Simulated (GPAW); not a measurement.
# KF (Carobbiite): optical spectrum from first principles, part 2 of 2

Aim: the dielectric function of KF (Carobbiite), and the optical constants that follow from it.

GPAW 26.7.0; DFT, PBE, plane-wave PAW (GPAW data sets), scalar-relativistic, RPA, optical limit.

So far. Step 2 (Ground state): There is a gap, 6.18 eV on this mesh (points off the mesh can give less), so no carriers' term is needed.

### Step 4. Dielectric function, RPA

Local fields let the induced charge screen the field inside the cell, which as a rule lowers ε, most along directions where the density is uneven.

This step: DFT, PBE, plane-wave PAW (GPAW data sets), scalar-relativistic, RPA, optical limit (GPAW 26.7.0).

df.py

```python
from gpaw.response.df import DielectricFunction

df = DielectricFunction('full.gpw', frequencies={'type': 'nonlinear', 'domega0': 0.03, 'omega2': 8},
                        ecut=50,
                        eta=0.15,
                        nbands=38,
                        txt='df.txt')
for direction in ['x']:
    df.get_dielectric_function(xc='RPA', direction=direction, filename=f'df_{direction}.csv')
```

Command:

```bash
> OMP_NUM_THREADS=1 python df.py
```

Numbers of over 12 decimals in the logs are rounded to 6 here.

Log:

```text
Using integrator: PointIntegrator
NonLinearFrequencyDescriptor(from 0.000 to 78.754 eV, 518 points)
Nonperiodic BCs:  [False False False]
Using integrator: PointIntegrator
NonLinearFrequencyDescriptor(from 0.000 to 78.754 eV, 518 points)
Nonperiodic BCs:  [False False False]

Calculating chi0 body with:
    Ground state adapter containing:
    Number of spins: 1
    Number of kpoints: 1331
    Number of irreducible kpoints: 56
    Number of completely occupied states: 8
    Number of partially occupied states: 8

    Linear response parametrization:
    q_c: [0.0, 0.0, 0.0]
    Number of frequency points: 518
    Planewave cutoff: 50.0
    Number of bands: 38
    Number of planewaves: 27
    Broadening (eta): 0.15

Integrating chi0 body.

Symmetries of q_c:
    Direct symmetries (Uq -> q): 48
    Indirect symmetries (TUq -> q): 0
In total 48 allowed symmetries.

56 groups of equivalent kpoints. 95.792637% reduction.

Integral kind: spectral function

Calculating chi0 optical extensions with:
    Ground state adapter containing:
    Number of spins: 1
    Number of kpoints: 1331
    Number of irreducible kpoints: 56
    Number of completely occupied states: 8
    Number of partially occupied states: 8

    Linear response parametrization:
    Number of frequency points: 518
    Planewave cutoff: 50.0
    Number of bands: 38
    Number of planewaves: 27
    Broadening (eta): 0.15
Integrating chi0 head and wings.

Symmetries of q_c:
    Direct symmetries (Uq -> q): 48
    Indirect symmetries (TUq -> q): 0
In total 48 allowed symmetries.

56 groups of equivalent kpoints. 95.792637% reduction.

Integral kind: spectral function wings
```

The job ended after 5.8 s (1 thread of Arm Neoverse V2, shared host; peak memory 0.21 GiB).

Read-outs, printed or worked out from the files:

| Item | Value |
| --- | --- |
| electronic dielectric constant ε∞, mean over x, y and z (by symmetry where fewer were run) | 1.911 |
| main peak of Im epsilon, first axis | 10.45 eV |

The Im ε, E ∥ x has structure finer than the step of the table below, so its rows give means over 0.5 eV, whole bins alone (the curve runs from 0 to 14.0 eV). Peaks (eV: height): 10.45: 1.59, 11.79: 1.26, 13.43: 1.11.

Values under the direct gap are tails of Lorentzian lines. Table of Im ε, E ∥ x by photon energy; means over each step:

```
photon energy (eV)  Im ε, E ∥ x
               0.5       8.4e-4
               1.0      0.00171
               1.5      0.00264
               2.0      0.00367
               2.5      0.00485
               3.0      0.00625
               3.5      0.00800
               4.0       0.0103
               4.5       0.0136
               5.0       0.0189
               5.5       0.0296
               6.0       0.0748
               6.5        0.252
               7.0        0.409
               7.5        0.466
               8.0        0.551
               8.5        0.775
               9.0        0.970
               9.5         1.16
              10.0         1.38
              10.5         1.38
              11.0        0.738
              11.5         1.05
              12.0         1.07
              12.5        0.808
              13.0        0.888
              13.5        0.992
```

Table of Re ε, E ∥ x by photon energy:

photon energy (eV), Re ε, E ∥ x and a bar from the least value:
```
      0.0       1.91 ##################
      0.5       1.91 ##################
      1.0       1.92 ##################
      1.5       1.92 ##################
      2.0       1.93 ##################
      2.5       1.95 ###################
      3.0       1.97 ###################
      3.5       1.99 ####################
      4.0       2.02 ####################
      4.5       2.06 #####################
      5.0       2.11 ######################
      5.5       2.19 ########################
      6.0       2.32 ###########################
      6.5       2.38 #############################
      7.0       2.39 #############################
      7.5       2.44 ##############################
      8.0       2.31 ###########################
      8.5       2.43 ##############################
      9.0       2.34 ############################
      9.5       2.23 #########################
     10.0       2.00 ####################
     10.5       1.37 #####
     11.0       1.43 #######
     11.5       1.79 ###############
     12.0       1.23 ##
     12.5       1.42 ######
     13.0       1.38 #####
     13.5       1.14
```

The refractive index n and extinction k by photon energy:

```
photon energy (eV)     n        k
               0.0  1.38        0
               0.5  1.38   3.0e-4
               1.0  1.38   6.2e-4
               1.5  1.39   9.5e-4
               2.0  1.39  0.00132
               2.5  1.40  0.00173
               3.0  1.40  0.00222
               3.5  1.41  0.00283
               4.0  1.42  0.00361
               4.5  1.44  0.00471
               5.0  1.45  0.00643
               5.5  1.48  0.00974
               6.0  1.52   0.0217
               6.5  1.55   0.0962
               7.0  1.55    0.150
               7.5  1.57    0.153
               8.0  1.53    0.180
               8.5  1.58    0.265
               9.0  1.56    0.324
               9.5  1.54    0.391
              10.0  1.50    0.484
              10.5  1.31    0.590
              11.0  1.23    0.275
              11.5  1.39    0.388
              12.0  1.20    0.455
              12.5  1.23    0.323
              13.0  1.23    0.356
              13.5  1.16    0.462
```

The reflectivity at normal incidence, E ∥ x has structure finer than the step of the table below, so its rows give means over 0.5 eV, whole bins alone (the curve runs from 0 to 14.0 eV). Peaks (eV: height): 10.45: 7.96, 11.79: 5.90, 13.43: 5.00.

The reflectivity at normal incidence, E ∥ x by photon energy; means over each step:

```
photon energy (eV)  reflectivity at normal incidence, E ∥ x (%)
               0.5                                         2.58
               1.0                                         2.60
               1.5                                         2.63
               2.0                                         2.67
               2.5                                         2.73
               3.0                                         2.81
               3.5                                         2.90
               4.0                                         3.03
               4.5                                         3.20
               5.0                                         3.42
               5.5                                         3.75
               6.0                                         4.32
               6.5                                         4.78
               7.0                                         4.91
               7.5                                         5.02
               8.0                                         5.18
               8.5                                         5.95
               9.0                                         6.25
               9.5                                         6.59
              10.0                                         7.11
              10.5                                         6.79
              11.0                                         3.02
              11.5                                         5.01
              12.0                                         4.72
              12.5                                         3.17
              13.0                                         3.63
              13.5                                         4.37
```

The Im ε, E ∥ x has structure finer than the step of the table below, so its rows give means over 0.5 eV, whole bins alone (the curve runs from 0 to 14.0 eV). Peaks (eV: height): without local fields 10.45: 1.66, 11.79: 1.35, 13.43: 1.22; with local fields 10.45: 1.59, 11.79: 1.26, 13.43: 1.11.

Values under the direct gap are tails of Lorentzian lines. Im ε, E ∥ x against photon energy; means over each step:

```
photon energy (eV)  without local fields  with local fields
               0.5                9.7e-4             8.4e-4
               1.0               0.00197            0.00171
               1.5               0.00303            0.00264
               2.0               0.00420            0.00367
               2.5               0.00554            0.00485
               3.0               0.00712            0.00625
               3.5               0.00907            0.00800
               4.0                0.0116             0.0103
               4.5                0.0152             0.0136
               5.0                0.0208             0.0189
               5.5                0.0321             0.0296
               6.0                0.0786             0.0748
               6.5                 0.260              0.252
               7.0                 0.423              0.409
               7.5                 0.488              0.466
               8.0                 0.587              0.551
               8.5                 0.864              0.775
               9.0                  1.10              0.970
               9.5                  1.31               1.16
              10.0                  1.52               1.38
              10.5                  1.43               1.38
              11.0                 0.776              0.738
              11.5                  1.14               1.05
              12.0                  1.12               1.07
              12.5                 0.892              0.808
              13.0                 0.997              0.888
              13.5                  1.08              0.992
```

Optical constants at common wavelengths, from n + ik = √ε:

```
wavelength (nm)     n      k  R (%)     1/α
           1550  1.38  0.000    2.6  252 µm
           1064  1.39  0.001    2.6  117 µm
            800  1.39  0.001    2.6   65 µm
            633  1.39  0.001    2.7   39 µm
            532  1.39  0.002    2.7   27 µm
            450  1.40  0.002    2.8   18 µm
            308  1.42  0.004    3.0  6.7 µm
```

Below the direct gap, k and the depth come from the tails of the Lorentzian lines, not from transitions.

### Step 5. Outcome

| Item | Value |
| --- | --- |
| electronic dielectric constant ε∞, mean over x, y and z (by symmetry where fewer were run) (RPA) | 1.91 |
| main peak of Im epsilon, first axis | 10.4 eV |

**Reading.** At this level (PBE, RPA) KF has ε∞ = 1.91 and n = 1.38 at 1550 nm, and Im ε peaks at 10.4 eV. On the mesh the gap is 6.18 eV and the least direct gap 6.18 eV. Local fields change the static value along x from 2.09 to 1.91 (-9 %). Distinct maxima of Im ε, read by a parabola through the highest points, lie at 7.90 eV (0.61), 10.45 eV (1.6), 11.80 eV (1.3) and 13.42 eV (1.1). Excitons and phonon-assisted transitions are missing; PBE gaps are as a rule too small, which pulls the onset down and ε∞ up. The sum runs over mesh points, so small or evenly spaced maxima can still be ripples of the mesh. In this version of GPAW the matrix elements of the optical limit are incomplete, which can lower ε − 1 by up to a tenth where first-row anions or d states rule, and shift it by more in d metals.

[Machine, clock and banner lines and Python warnings are left out of the logs.]

[Logs are printed without paths, hosts, clocks, repeated set-up lines and the standing remarks that a program may print on its own settings, such as how far it seeks lower states.]

[Hosts, paths, dates, database ids (printed as entryN), source tags and the programs' standing remarks are cut or masked in the printed files.]
